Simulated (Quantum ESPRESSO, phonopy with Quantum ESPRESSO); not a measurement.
# MgS (Niningerite): two roads to the force constants

Aim: phonons of MgS (Niningerite) by perturbation theory and by displaced supercells.

Program: Quantum ESPRESSO 7.5. Level of theory: DFT LDA, scalar-relativistic, plane waves, PseudoDojo norm-conserving pseudopotentials. Results are calculated unless marked as measured.

**1. The structure**

It takes space group Fm-3m (No. 225, cubic). Conventional cell: a = 5.203 Å, b = 5.203 Å, c = 5.203 Å, α = 90.00°, β = 90.00°, γ = 90.00°. Mg has 6 S at 2.60 Å nearest. Nearest to S lie 6 Mg at 2.60 Å. Farther neighbours and most contacts between anions are not listed.

As a file:

```cif
data_structure
_symmetry_space_group_name_H-M 'P 1'
_symmetry_Int_Tables_number 1
_cell_length_a 3.6793
_cell_length_b 3.6793
_cell_length_c 3.6793
_cell_angle_alpha 60.000
_cell_angle_beta 60.000
_cell_angle_gamma 60.000
_cell_volume 35.22
loop_
_atom_site_label
_atom_site_type_symbol
_atom_site_fract_x
_atom_site_fract_y
_atom_site_fract_z
_atom_site_occupancy
Mg1 Mg 0.00000 0.00000 0.00000 1
S2 S 0.50000 0.50000 0.50000 1
```

**2. A first look**

A cheap run with smearing and empty bands tells whether the crystal has a gap, which decides between fixed occupations and smearing later on.

probe.in

```
 &control
    calculation='scf',
    prefix='x',
    outdir='./tmp',
    pseudo_dir='./pseudo',
    tprnfor=.true.,
    tstress=.true.,
    verbosity='high',
 /
 &system
    ibrav=0,
    nat=2,
    ntyp=2,
    ecutwfc=84.0,
    occupations='smearing',
    smearing='gaussian',
    degauss=0.01,
 /
 &electrons
    conv_thr=1.0d-07,
    mixing_beta=0.7,
    electron_maxstep=100,
 /
ATOMIC_SPECIES
 Mg     24.3050  Mg.upf
 S      32.0600  S.upf
CELL_PARAMETERS angstrom
    -2.601650000    0.000000000    2.601650000
     0.000000000    2.601650000    2.601650000
    -2.601650000    2.601650000    0.000000000
ATOMIC_POSITIONS crystal
 Mg     0.000000000   0.000000000   0.000000000
 S      0.500000000   0.500000000   0.500000000
K_POINTS automatic
 6 6 6 0 0 0
```

Launch:

```bash
$ OMP_NUM_THREADS=1 mpirun -n 2 pw.x -nk 2 -in probe.in > probe.out
```

Output:

```text
[banners, grids, parts of the stress and lines that vanish by symmetry left out]
Program PWSCF v.7.5
     Message from routine setup:
     using ibrav=0 with symmetry is DISCOURAGED, use correct ibrav instead
[...]
kinetic-energy cutoff     =      84.0000  Ry
     charge density cutoff     =     336.0000  Ry
     scf convergence threshold =      1.0E-07
[...]
Exchange-correlation= SLA  PW   NOGX NOGC
                           (   1   4   0   0   0   0   0)
[...]
48 Sym. Ops., with inversion, found
[...]
(     0          1          0      )
                  (     0          0          1      )
[...]
(  0.0000000  1.0000000  0.0000000 )
                  ( -0.0000000 -0.0000000  1.0000000 )
[...]
(     1          0         -1      )
                  (     0          0         -1      )
[...]
( -0.0000000 -1.0000000 -0.0000000 )
[...]
(     0          1         -1      )
                  (     0          1          0      )
[...]
( -1.0000000  0.0000000  0.0000000 )
                  (  0.0000000  1.0000000 -0.0000000 )
[...]
number of k points=    16  Gaussian smearing, width (Ry)=  0.0100
[...]
End of self-consistent calculation
[...]
the Fermi energy is     7.9962 ev
!    total energy              =    -140.89756117 Ry
[...]
convergence has been achieved in   6 iterations
[...]
atom    1 type  1   force =    -0.00000000   -0.00000000   -0.00000000
     atom    2 type  2   force =     0.00000000    0.00000000    0.00000000
[...]
Total force =     0.000000     Total SCF correction =     0.000000
[...]
total   stress  (Ry/bohr**3)                   (kbar)     P=      -31.47
[...]
XML data file, charge density, pseudopotentials, collected wavefunctions

   JOB DONE.
```

Run time: 4.2 s. Hardware: 2 MPI ranks of Intel Xeon Platinum 8375C at 2.90GHz (Ice Lake), shared host.

This step gave:

- volume per atom: 17.61 Å³
- pressure: -3.147 GPa
- gap on the k-mesh: 2.559 eV

A gap of 2.6 eV opens on this mesh, so the crystal is taken as an insulator; the start stands at -3.1 GPa.

**3. Relaxation**

The relaxation runs at a cutoff a fifth above that of the response, since stress converges more slowly with the basis than frequencies do. Forces and stress are brought to rest with tight thresholds.

relax.in

```
 &control
    calculation='vc-relax',
    prefix='x',
    outdir='./tmp',
    pseudo_dir='./pseudo',
    tprnfor=.true.,
    tstress=.true.,
    forc_conv_thr=2.0d-05,
    etot_conv_thr=1.0d-07,
    nstep=40,
 /
 &system
    ibrav=0,
    nat=2,
    ntyp=2,
    ecutwfc=101,
    occupations='fixed',
    nbnd=10,
 /
 &electrons
    conv_thr=1.0d-11,
    mixing_beta=0.7,
    electron_maxstep=100,
 /
 &ions
 /
 &cell
    press_conv_thr=0.2,
 /
ATOMIC_SPECIES
 Mg     24.3050  Mg.upf
 S      32.0600  S.upf
CELL_PARAMETERS angstrom
    -2.601650000    0.000000000    2.601650000
     0.000000000    2.601650000    2.601650000
    -2.601650000    2.601650000    0.000000000
ATOMIC_POSITIONS crystal
 Mg     0.000000000   0.000000000   0.000000000
 S      0.500000000   0.500000000   0.500000000
K_POINTS automatic
 6 6 6 0 0 0
```

Launch:

```bash
$ OMP_NUM_THREADS=1 mpirun -n 2 pw.x -nk 2 -in relax.in > relax.out
```

Output:

```text
[banners, grids, parts of the stress and lines that vanish by symmetry left out]
[banner, memory and clock lines left out]
Program PWSCF v.7.5

[...]
kinetic-energy cutoff     =     101.0000  Ry
     charge density cutoff     =     404.0000  Ry
     scf convergence threshold =      1.0E-11
[...]
energy convergence thresh.=      1.0E-07
     force convergence thresh. =      2.0E-05
     press convergence thresh. =      2.0E-01
     Exchange-correlation= SLA  PW   NOGX NOGC
                           (   1   4   0   0   0   0   0)
[...]
48 Sym. Ops., with inversion, found
[...]
number of k points=    16
[...]
End of self-consistent calculation
[...]
highest occupied, lowest unoccupied level (ev):     6.1711    8.7305
!    total energy              =    -140.89759393 Ry
[...]
convergence has been achieved in  10 iterations
[...]
atom    1 type  1   force =    -0.00000000   -0.00000000   -0.00000000
     atom    2 type  2   force =    -0.00000000    0.00000000   -0.00000000
     Total force =     0.000000     Total SCF correction =     0.000000
[...]
total   stress  (Ry/bohr**3)                   (kbar)     P=      -31.42
[...]
number of bfgs steps    =   0
[...]
CELL_PARAMETERS (angstrom)
[...]
ATOMIC_POSITIONS (crystal)
Mg               0.0000000000       -0.0000000000        0.0000000000
S                0.5000000000        0.5000000000        0.5000000000
[...]
New effective cutoffs (rho, wfc):  407.35  102.08
[...]
End of self-consistent calculation
[...]
highest occupied, lowest unoccupied level (ev):     6.3580    8.9508
!    total energy              =    -140.89825535 Ry
[...]
convergence has been achieved in   6 iterations
[...]
atom    1 type  1   force =     0.00000000    0.00000000   -0.00000000
     atom    2 type  2   force =     0.00000000    0.00000000    0.00000000
     Total force =     0.000000     Total SCF correction =     0.000000
[...]
total   stress  (Ry/bohr**3)                   (kbar)     P=      -19.79
[...]
number of bfgs steps    =   1
[...]
CELL_PARAMETERS (angstrom)
[...]
ATOMIC_POSITIONS (crystal)
Mg              -0.0000000000        0.0000000000        0.0000000000
S                0.5000000000        0.5000000000        0.5000000000
[...]
New effective cutoffs (rho, wfc):  414.00  103.74
[...]
End of self-consistent calculation
[...]
highest occupied, lowest unoccupied level (ev):     6.6464    9.2891
!    total energy              =    -140.89865277 Ry
[...]
convergence has been achieved in   7 iterations
[...]
atom    1 type  1   force =     0.00000000    0.00000000   -0.00000000
     atom    2 type  2   force =     0.00000000   -0.00000000    0.00000000
     Total force =     0.000000     Total SCF correction =     0.000000
[...]
total   stress  (Ry/bohr**3)                   (kbar)     P=       -0.67
[...]
number of bfgs steps    =   2
[...]
CELL_PARAMETERS (angstrom)
[...]
ATOMIC_POSITIONS (crystal)
[...]
New effective cutoffs (rho, wfc):  414.23  103.80
[...]
End of self-consistent calculation
[...]
highest occupied, lowest unoccupied level (ev):     6.6565    9.3010
!    total energy              =    -140.89865319 Ry
[...]
convergence has been achieved in   6 iterations
[...]
atom    1 type  1   force =    -0.00000000   -0.00000000   -0.00000000
     atom    2 type  2   force =    -0.00000000    0.00000000   -0.00000000
     Total force =     0.000000     Total SCF correction =     0.000000
[...]
total   stress  (Ry/bohr**3)                   (kbar)     P=        0.03
[...]
number of bfgs steps    =   3
[...]
small trust_radius: resetting bfgs history
[...]
CELL_PARAMETERS (angstrom)
[...]
ATOMIC_POSITIONS (crystal)
[...]
New effective cutoffs (rho, wfc):  414.22  103.80
[...]
End of self-consistent calculation
[...]
highest occupied, lowest unoccupied level (ev):     6.6564    9.3008
!    total energy              =    -140.89865319 Ry
[...]
convergence has been achieved in   3 iterations
[...]
atom    1 type  1   force =     0.00000000   -0.00000000    0.00000000
     atom    2 type  2   force =     0.00000000    0.00000000   -0.00000000
     Total force =     0.000000     Total SCF correction =     0.000000
[...]
total   stress  (Ry/bohr**3)                   (kbar)     P=        0.02
[...]
bfgs converged in   5 scf cycles and   4 bfgs steps
[...]
End of BFGS Geometry Optimization
     Final enthalpy           =    -140.8986531910 Ry
     File ./tmp/x.bfgs deleted, as requested
[...]
CELL_PARAMETERS (angstrom)
[...]
ATOMIC_POSITIONS (crystal)
Mg              -0.0000000000        0.0000000000        0.0000000000
S                0.5000000000        0.5000000000        0.5000000000
[...]
Final scf calculation at the relaxed structure.
[...]
kinetic-energy cutoff     =     101.0000  Ry
     charge density cutoff     =     404.0000  Ry
     scf convergence threshold =      1.0E-13
[...]
press convergence thresh. =      2.0E-01
     Exchange-correlation= SLA  PW   NOGX NOGC
                           (   1   4   0   0   0   0   0)
[...]
48 Sym. Ops., with inversion, found
[...]
number of k points=    16
[...]
End of self-consistent calculation
[...]
highest occupied, lowest unoccupied level (ev):     6.6564    9.3008
!    total energy              =    -140.89865104 Ry
[...]
convergence has been achieved in  11 iterations
[...]
atom    1 type  1   force =     0.00000000    0.00000000    0.00000000
     atom    2 type  2   force =     0.00000000    0.00000000    0.00000000
     Total force =     0.000000     Total SCF correction =     0.000000
[...]
total   stress  (Ry/bohr**3)                   (kbar)     P=       -0.00
[...]
XML data file, charge density, pseudopotentials, collected wavefunctions
```

Run time: 21 s. Hardware: 2 MPI ranks.

The steps of the relaxation:

```tsv
step	energy less that of the first step (eV)	largest force (eV/Å)	pressure (GPa)	volume (Å³)
1	0.0000	0.0000	-3.14	35.22
2	-0.0090	0.0000	-1.98	34.66
3	-0.0144	0.0000	-0.07	33.83
4	-0.0144	0.0000	0.00	33.80
5	-0.0144	0.0000	0.00	33.80
6	-0.0144	0.0000	0.00	33.80
```

```tsv
conventional cell, symmetrised	before	after	change
a (Å)	5.203	5.132	-1.4 %
b (Å)	5.203	5.132	-1.4 %
c (Å)	5.203	5.132	-1.4 %
volume (Å³/atom)	17.61	16.90	-4.0 %
```

The relaxed structure:

```cif
data_structure
_symmetry_space_group_name_H-M 'P 1'
_symmetry_Int_Tables_number 1
_cell_length_a 3.6292
_cell_length_b 3.6292
_cell_length_c 3.6292
_cell_angle_alpha 60.000
_cell_angle_beta 60.000
_cell_angle_gamma 60.000
_cell_volume 33.80
loop_
_atom_site_label
_atom_site_type_symbol
_atom_site_fract_x
_atom_site_fract_y
_atom_site_fract_z
_atom_site_occupancy
Mg1 Mg 0.00000 0.00000 0.00000 1
S2 S 0.50000 0.50000 0.50000 1
```

The last row of the table of steps is pw.x's closing run on a basis chosen anew for the final cell, so its energy can jump.

This step gave:

```
volume per atom   : 16.90 Å³
pressure          : 0 GPa
gap on the k-mesh : 2.644 eV
```

The volume changes by -4.0 % from the cell with which this run began.

**4. Self-consistent run for the response**

Perturbation theory inherits every error of the wavefunctions, so the threshold is set near the limit of the arithmetic. With a gap, occupations are fixed, which also allows the response to an electric field.

scf.in

```
 &control
    calculation='scf',
    prefix='x',
    outdir='./tmp',
    pseudo_dir='./pseudo',
    tprnfor=.true.,
    tstress=.true.,
 /
 &system
    ibrav=0,
    nat=2,
    ntyp=2,
    ecutwfc=84.0,
    occupations='fixed',
    nbnd=10,
 /
 &electrons
    conv_thr=1.0d-12,
    mixing_beta=0.7,
    electron_maxstep=100,
 /
ATOMIC_SPECIES
 Mg     24.3050  Mg.upf
 S      32.0600  S.upf
CELL_PARAMETERS angstrom
    -2.566206450    0.000000000    2.566206450
     0.000000000    2.566206450    2.566206450
    -2.566206450    2.566206450    0.000000000
ATOMIC_POSITIONS crystal
 Mg     0.000000000   0.000000000   0.000000000
 S      0.500000000   0.500000000   0.500000000
K_POINTS automatic
 6 6 6 0 0 0
```

Launch:

```bash
$ OMP_NUM_THREADS=1 mpirun -n 2 pw.x -nk 2 -in scf.in > scf.out
```

Output:

```text
[banners, grids, parts of the stress and lines that vanish by symmetry left out]
[banner, memory and clock lines left out]
Program PWSCF v.7.5

[...]
kinetic-energy cutoff     =      84.0000  Ry
     charge density cutoff     =     336.0000  Ry
     scf convergence threshold =      1.0E-12
[...]
Exchange-correlation= SLA  PW   NOGX NOGC
                           (   1   4   0   0   0   0   0)
[...]
48 Sym. Ops., with inversion, found
[...]
number of k points=    16
[...]
End of self-consistent calculation
[...]
highest occupied, lowest unoccupied level (ev):     6.6564    9.3009
!    total energy              =    -140.89861756 Ry
[...]
convergence has been achieved in  11 iterations
[...]
atom    1 type  1   force =    -0.00000000   -0.00000000    0.00000000
     atom    2 type  2   force =     0.00000000    0.00000000    0.00000000
     Total force =     0.000000     Total SCF correction =     0.000000
[...]
total   stress  (Ry/bohr**3)                   (kbar)     P=       -0.15
[...]
XML data file, charge density, pseudopotentials, collected wavefunctions
```

The job ended after 5.5 s (2 MPI ranks; 11 s of CPU time).

This step gave:

| Property | Result |
| --- | --- |
| pressure | -0.015 GPa |
| gap on the k-mesh | 2.645 eV |

The cell stands at -0.015 GPa, close enough for phonons.

[end of part 1 of 4]

[Host names and launcher messages were left out of these logs when they were recorded.]

[Logs are printed without paths, hosts, clocks, repeated set-up lines and the standing remarks that a program may print on its own settings, such as how far it seeks lower states.]

[Hosts, paths, dates, database ids (printed as entryN), source tags and the programs' standing remarks are cut or masked in the printed files.]
